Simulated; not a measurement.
## Preparing BaLiF3 (Pm-3m) as a host crystal

Aim: the runs on the perfect crystal BaLiF3 (Pm-3m) that a defect calculation needs first.

Main program and level: unnamed code; plane-wave PAW DFT, PBEsol; relaxation of the defect-free supercell in its symmetry, in the first sound run; inputs show where later runs differ.

**1. The structure**

The structure is cubic, space group Pm-3m (No. 221). The conventional cell has a = 3.959 Å, b = 3.959 Å, c = 3.959 Å, α = 90.00°, β = 90.00°, γ = 90.00°. Ba has 12 F at 2.80 Å nearest. Nearest to Li lie 6 F at 1.98 Å. Nearest to F lie 2 Li at 1.98 Å and 4 Ba at 2.80 Å. Farther neighbours and most contacts between anions are not listed.

**2. Defect free supercell relaxed in its symmetry**

This cell, the one that will hold the defects, is built from the relaxed host. Symmetry fixes every atom, so this run gives the energy of the symmetric cell at the supercell's k-points, the reference for the test of stability.

File pristine.symmetric/input.yaml:

```yaml
crystal:
  lattice:
    - [7.9172208856, 0.0, 0.0]
    - [0.0, 7.9172208856, 0.0]
    - [0.0, 0.0, 7.9172208856]
  atoms:
    - { symbol: Ba, position: [0.0, 0.0, 0.0] }
    - { symbol: Li, position: [0.25, 0.25, 0.25] }
    - { symbol: F, position: [0.0, 0.25, 0.25] }
    - { symbol: F, position: [0.25, 0.25, 0.0] }
    - { symbol: F, position: [0.25, 0.0, 0.25] }
    - { symbol: Ba, position: [0.0, 0.0, 0.5] }
    - { symbol: Li, position: [0.25, 0.25, 0.75] }
    - { symbol: F, position: [0.0, 0.25, 0.75] }
    - { symbol: F, position: [0.25, 0.25, 0.5] }
    - { symbol: F, position: [0.25, 0.0, 0.75] }
    - { symbol: Ba, position: [0.0, 0.5, 0.0] }
    - { symbol: Li, position: [0.25, 0.75, 0.25] }
    - { symbol: F, position: [0.0, 0.75, 0.25] }
    - { symbol: F, position: [0.25, 0.75, 0.0] }
    - { symbol: F, position: [0.25, 0.5, 0.25] }
    - { symbol: Ba, position: [0.0, 0.5, 0.5] }
    - { symbol: Li, position: [0.25, 0.75, 0.75] }
    - { symbol: F, position: [0.0, 0.75, 0.75] }
    - { symbol: F, position: [0.25, 0.75, 0.5] }
    - { symbol: F, position: [0.25, 0.5, 0.75] }
    - { symbol: Ba, position: [0.5, 0.0, 0.0] }
    - { symbol: Li, position: [0.75, 0.25, 0.25] }
    - { symbol: F, position: [0.5, 0.25, 0.25] }
    - { symbol: F, position: [0.75, 0.25, 0.0] }
    - { symbol: F, position: [0.75, 0.0, 0.25] }
    - { symbol: Ba, position: [0.5, 0.0, 0.5] }
    - { symbol: Li, position: [0.75, 0.25, 0.75] }
    - { symbol: F, position: [0.5, 0.25, 0.75] }
    - { symbol: F, position: [0.75, 0.25, 0.5] }
    - { symbol: F, position: [0.75, 0.0, 0.75] }
    - { symbol: Ba, position: [0.5, 0.5, 0.0] }
    - { symbol: Li, position: [0.75, 0.75, 0.25] }
    - { symbol: F, position: [0.5, 0.75, 0.25] }
    - { symbol: F, position: [0.75, 0.75, 0.0] }
    - { symbol: F, position: [0.75, 0.5, 0.25] }
    - { symbol: Ba, position: [0.5, 0.5, 0.5] }
    - { symbol: Li, position: [0.75, 0.75, 0.75] }
    - { symbol: F, position: [0.5, 0.75, 0.75] }
    - { symbol: F, position: [0.75, 0.75, 0.5] }
    - { symbol: F, position: [0.75, 0.5, 0.75] }
basis:
  ecutwfc: 420
  xc_grid: 2
hamiltonian:
  xc: pbesol
kpoints:
  mp_grid: { grid: [1, 1, 1] }
scf:
  occupations: { method: fermi_dirac, width: 0.01 }
  max_iter: 100
  lower_state_search: "off"
output:
  forces: true
relax:
  f_tol: 0.015
  max_steps: 60
  escape_saddle: false
checkpoint:
  write: "../pristine.symmetric.run"
  compress: false
  write_wavefunctions: false
  write_every: 100000
```

On the command line:

```bash
dft run input.yaml --threads 4 --pin off --max-ram 9420MiB --backend cpu --events-out ev --progress --plain --runs-dir out
```

Numbers of over 12 decimals in the logs are rounded to 6 here.

Log:

```text
[... repeated set-up lines and file paths are left out, and long positions are rounded to six places ...]
Engine: dft, aarch64-unknown-linux-gnu
Pseudopotentials: kind: paw
Pseudopotential: Ba, paw, valence charge 10, recommended cutoff 420 eV (normal), Ba.paw
Pseudopotential: Li, paw, valence charge 3, recommended cutoff 420 eV (normal), Li.paw
Pseudopotential: F, paw, valence charge 7, recommended cutoff 420 eV (normal), F.paw
Functional definition: PBEsol
  exchange = pbesol_x
  correlation = pbesol_c
Crystal: 40 atoms, lattice volume = 496.270 Å³
Basis set: ecut = 420 eV, 9771 PW (Γ), exchange–correlation on 108×108×108 points (8 copies of the dense FFT grid, shifted against one another)
Bands: 176, of which v1, the nominal top of the filled ones, is band 136 counted from 1 (135 counted from 0)
Symmetry: 384 space group operations
Space group: Pm-3m (ITA 221), of the structure as read, at distance tolerance 7.9e-5 Å
k-points: 1
Non-local potential: Ba, projectors of the file, l = 0: 3, l = 1: 2, l = 2: 2, l = 3: 2
Non-local potential: Li, projectors of the file, l = 0: 3, l = 1: 2, l = 2: 1
Non-local potential: F, projectors of the file, l = 0: 2, l = 1: 2, l = 2: 1
PAW form: soft (Blöchl's): semilocal exchange-correlation on the pseudo side does not see the compensation charge
PAW frozen core: Ba, regenerated for the run's functional, and the local potential with it (the file was generated under x = pbe(κ = 0.804, μ = 0.219515), c = pbe(β = 0.066725))
PAW frozen core: F, regenerated for the run's functional, and the local potential with it (the file was generated under x = pbe(κ = 0.804, μ = 0.219515), c = pbe(β = 0.066725))
PAW one-centre angular grid: Ba, 194 points (default); XC on 64 Gauss nodes
PAW one-centre angular grid: Li, 110 points (default); XC on 64 Gauss nodes
PAW one-centre angular grid: F, 110 points (default); XC on 64 Gauss nodes
Initial density: superposition of atomic densities (neutral atoms: chi_scale 0, normalization atom), corrected by the library's trained network
Initial wavefunctions: pseudopotential atomic-orbital guess
Functional: x = pbesol(κ = 0.804, μ = 0.123457), c = pbesol(β = 0.046)
SCF iter   1: F=—  HF=-67809.140310 eV  |F-HF|=—  |Δ(HF+E_count)|=         —  Δρ=1.42e-2  dr2=6.30e-1  ethr=1.77e-3  ⟨swp⟩=6.0  Hψ=749  notcnv=0  defer=16
preconditioner: auto → Resta (q_TF=auto, 2.468 Å⁻¹)  ε∞=3.4  [insulator: Δε(μ)=6.390 eV  Ē_g=17.059 eV  σ=0.010 eV  W_gap=1.00  n_scr=122 (ndim 8)  ℏωp=26.7 eV  f_vac=0.000  D(μ)=0.00/eV (n_scr^D=0)  ε∞_Penn≈3.4]
SCF iter   2: F=—  HF=-67808.955955 eV  |F-HF|=—  |Δ(HF+E_count)|=   1.84e-1  Δρ=2.65e-3  dr2=1.23e-2  ethr=2.32e-4  ⟨swp⟩=2.0  Hψ=328  notcnv=0  defer=31
SCF iter   3: F=—  HF=-67808.953779 eV  |F-HF|=—  |Δ(HF+E_count)|=   2.18e-3  Δρ=9.25e-4  dr2=2.72e-3  ethr=4.54e-6  ⟨swp⟩=2.0  Hψ=290  notcnv=0  defer=31
SCF iter   4: F=—  HF=-67808.954296 eV  |F-HF|=—  |Δ(HF+E_count)|=   5.16e-4  Δρ=1.77e-4  dr2=1.13e-4  ethr=9.98e-7  ⟨swp⟩=2.0  Hψ=290  notcnv=0  defer=31
SCF iter   5: F=—  HF=-67808.954224 eV  |F-HF|=—  |Δ(HF+E_count)|=   7.19e-5  Δρ=1.88e-5  dr2=1.49e-6  ethr=4.16e-8  ⟨swp⟩=2.0  Hψ=239  notcnv=0  defer=31
SCF iter   6: F=—  HF=-67808.959703 eV  |F-HF|=—  |Δ(HF+E_count)|=   5.48e-3  Δρ=1.67e-5  dr2=9.56e-7  ethr=3.68e-11  ⟨swp⟩=6.0  Hψ=692  notcnv=0
SCF iter   7: F=—  HF=-67808.959703 eV  |F-HF|=—  |Δ(HF+E_count)|=   2.44e-7  Δρ=4.75e-6  dr2=1.14e-7  ethr=3.52e-10  ⟨swp⟩=2.0  Hψ=272  notcnv=0  defer=31
SCF iter   8: F=-67808.959703 eV  HF=-67808.959703 eV  |F-HF|=1.24e-9  |Δ(HF+E_count)|=   5.95e-9  Δρ=7.04e-7  dr2=3.72e-9  ethr=3.68e-11  ⟨swp⟩=4.0  Hψ=455  notcnv=0
SCF 1 converged in 8 iterations: F = -67808.959703 eV  dr2 = 3.72e-9
  greatest PAW one-centre occupation: 1.000 electrons in one spin orbital (limit 2), on the Li atom at site 36 (counted from 0), in its partial waves of l = 0
relax step   1: F+E_penalty+E_count = -67808.95970276 eV  Δ(F+E_penalty+E_count) = +0.000e0 eV  max|allowed force component| = 1.210e-25 eV/Å  Δτ_max = 0.0000 Å  (8 SCF iters, accepted)
SCF converged after 8 iterations
Free energy (F): -67808.959703 eV
Harris-Foulkes:  -67808.959703 eV  (|F-HF|=1.24e-9)
Internal energy: -67808.959703 eV  (E = F + TS)
E sigma→0 (E₀):  -67808.959703 eV
Fermi energy:    8.367577 eV
--- Per-component energies (eV) ---
  E_band       = -1130.290627
  E_kinetic    = 6507.941698
  E_local      = -15088.874752  (includes V_loc(G=0)·N_el)
  E_nonlocal   = 1972.914590
  E_hartree    = 5556.370499
  E_xc         = -3334.996081
  E_vxc        = -3665.896978  (∫ρ·V_xc dr)
  E_paw        = -45928.382226  (= ΣΔE_a)
  E_vpaw       = -1969.163366  (= ΣTr[D̂ρ^β])
  E_aug_tail   = 0.049366  (compensation charges beyond the density's cutoff)
  E_ewald      = -17496.212883
  E_core_change = 2.230088  (= ΣΔE_core)
  E_smearing   = -0.000000  (= −TS)
  E_closure    = -0.000000  (closes the sum)
  Σ components = -67808.959703   (vs F -67808.959703, Δ=0.00e0)
--- Forces (eV/Å), atoms counted from 1 ---
  atom   1  Ba     0.00000000    -0.00000000     0.00000000
  atom   2  Li    -0.00000000     0.00000000     0.00000000
  atom   3  F      0.00000000     0.00000000    -0.00000000
  atom   4  F      0.00000000    -0.00000000    -0.00000000
  atom   5  F      0.00000000    -0.00000000     0.00000000
  atom   6  Ba     0.00000000    -0.00000000     0.00000000
  atom   7  Li    -0.00000000    -0.00000000     0.00000000
  atom   8  F      0.00000000     0.00000000     0.00000000
  atom   9  F      0.00000000    -0.00000000     0.00000000
  atom  10  F      0.00000000    -0.00000000     0.00000000
  atom  11  Ba     0.00000000    -0.00000000     0.00000000
  atom  12  Li    -0.00000000    -0.00000000     0.00000000
  atom  13  F      0.00000000     0.00000000     0.00000000
  atom  14  F      0.00000000    -0.00000000    -0.00000000
  atom  15  F      0.00000000    -0.00000000     0.00000000
  atom  16  Ba     0.00000000    -0.00000000     0.00000000
  atom  17  Li    -0.00000000    -0.00000000     0.00000000
  atom  18  F      0.00000000     0.00000000    -0.00000000
  atom  19  F     -0.00000000    -0.00000000    -0.00000000
  atom  20  F      0.00000000    -0.00000000     0.00000000
  atom  21  Ba     0.00000000    -0.00000000    -0.00000000
  atom  22  Li    -0.00000000     0.00000000    -0.00000000
  atom  23  F      0.00000000     0.00000000     0.00000000
  atom  24  F      0.00000000    -0.00000000    -0.00000000
  atom  25  F      0.00000000    -0.00000000     0.00000000
  atom  26  Ba     0.00000000    -0.00000000     0.00000000
  atom  27  Li    -0.00000000     0.00000000    -0.00000000
  atom  28  F      0.00000000    -0.00000000    -0.00000000
  atom  29  F      0.00000000    -0.00000000     0.00000000
  atom  30  F      0.00000000    -0.00000000     0.00000000
  atom  31  Ba     0.00000000    -0.00000000     0.00000000
  atom  32  Li    -0.00000000    -0.00000000     0.00000000
  atom  33  F      0.00000000     0.00000000     0.00000000
  atom  34  F     -0.00000000    -0.00000000    -0.00000000
  atom  35  F      0.00000000    -0.00000000     0.00000000
  atom  36  Ba     0.00000000    -0.00000000     0.00000000
  atom  37  Li    -0.00000000    -0.00000000    -0.00000000
  atom  38  F      0.00000000     0.00000000     0.00000000
  atom  39  F      0.00000000    -0.00000000    -0.00000000
  atom  40  F      0.00000000    -0.00000000    -0.00000000
  max |Σ_I F_I| component: 2.44e-24 eV/Å
--- Relaxed structure (1 steps of the walk, 1 accepted, 0 SCFs on fresh bases) ---
  F+E_penalty+E_count = -67808.95970276 eV   max|allowed force component| = 1.210e-25 eV/Å
  atoms:
    - { symbol: Ba, position: [0.0, 0.0, 0.0] }
    - { symbol: Li, position: [0.250000, 0.250000, 0.250000] }
    - { symbol: F, position: [0.0, 0.250000, 0.250000] }
    - { symbol: F, position: [0.250000, 0.250000, 0.0] }
    - { symbol: F, position: [0.250000, 0.0, 0.250000] }
    - { symbol: Ba, position: [0.0, 0.0, 0.500000] }
    - { symbol: Li, position: [0.250000, 0.250000, 0.75] }
    - { symbol: F, position: [0.0, 0.250000, 0.75] }
    - { symbol: F, position: [0.250000, 0.250000, 0.500000] }
    - { symbol: F, position: [0.250000, 0.0, 0.75] }
    - { symbol: Ba, position: [0.0, 0.500000, 0.0] }
    - { symbol: Li, position: [0.250000, 0.75, 0.250000] }
    - { symbol: F, position: [0.0, 0.75, 0.250000] }
    - { symbol: F, position: [0.250000, 0.75, 0.0] }
    - { symbol: F, position: [0.250000, 0.500000, 0.250000] }
    - { symbol: Ba, position: [0.0, 0.500000, 0.500000] }
    - { symbol: Li, position: [0.250000, 0.75, 0.75] }
    - { symbol: F, position: [0.0, 0.75, 0.75] }
    - { symbol: F, position: [0.250000, 0.75, 0.500000] }
    - { symbol: F, position: [0.250000, 0.500000, 0.75] }
    - { symbol: Ba, position: [0.500000, 0.0, 0.0] }
    - { symbol: Li, position: [0.75, 0.250000, 0.250000] }
    - { symbol: F, position: [0.500000, 0.250000, 0.250000] }
    - { symbol: F, position: [0.75, 0.250000, 0.0] }
    - { symbol: F, position: [0.75, 0.0, 0.250000] }
    - { symbol: Ba, position: [0.500000, 0.0, 0.500000] }
    - { symbol: Li, position: [0.75, 0.250000, 0.75] }
    - { symbol: F, position: [0.500000, 0.250000, 0.75] }
    - { symbol: F, position: [0.75, 0.250000, 0.500000] }
    - { symbol: F, position: [0.75, 0.0, 0.75] }
    - { symbol: Ba, position: [0.500000, 0.500000, 0.0] }
    - { symbol: Li, position: [0.75, 0.75, 0.250000] }
    - { symbol: F, position: [0.500000, 0.75, 0.250000] }
    - { symbol: F, position: [0.75, 0.75, 0.0] }
    - { symbol: F, position: [0.75, 0.500000, 0.250000] }
    - { symbol: Ba, position: [0.500000, 0.500000, 0.500000] }
    - { symbol: Li, position: [0.75, 0.75, 0.75] }
    - { symbol: F, position: [0.500000, 0.75, 0.75] }
    - { symbol: F, position: [0.75, 0.75, 0.500000] }
    - { symbol: F, position: [0.75, 0.500000, 0.75] }
```

Elapsed: 2.9 s, on 4 threads of Arm Neoverse V1, shared host; peak memory 0.6 GiB.

The forces vanish from the start, and no atom moves.

(Part 1 of 2 ends here.)

[Logs are printed without paths, hosts, clocks, repeated set-up lines and the standing remarks that a program may print on its own settings, such as how far it seeks lower states.]

[Hosts, paths, dates, database ids (printed as entryN), source tags and the programs' standing remarks are cut or masked in the printed files.]

[Runs of the host that timed out are not shown.]

[For some hosts the program warned that the k-mesh of the response run may be too coarse for force constants and the static dielectric constant; such warnings are not always shown.]
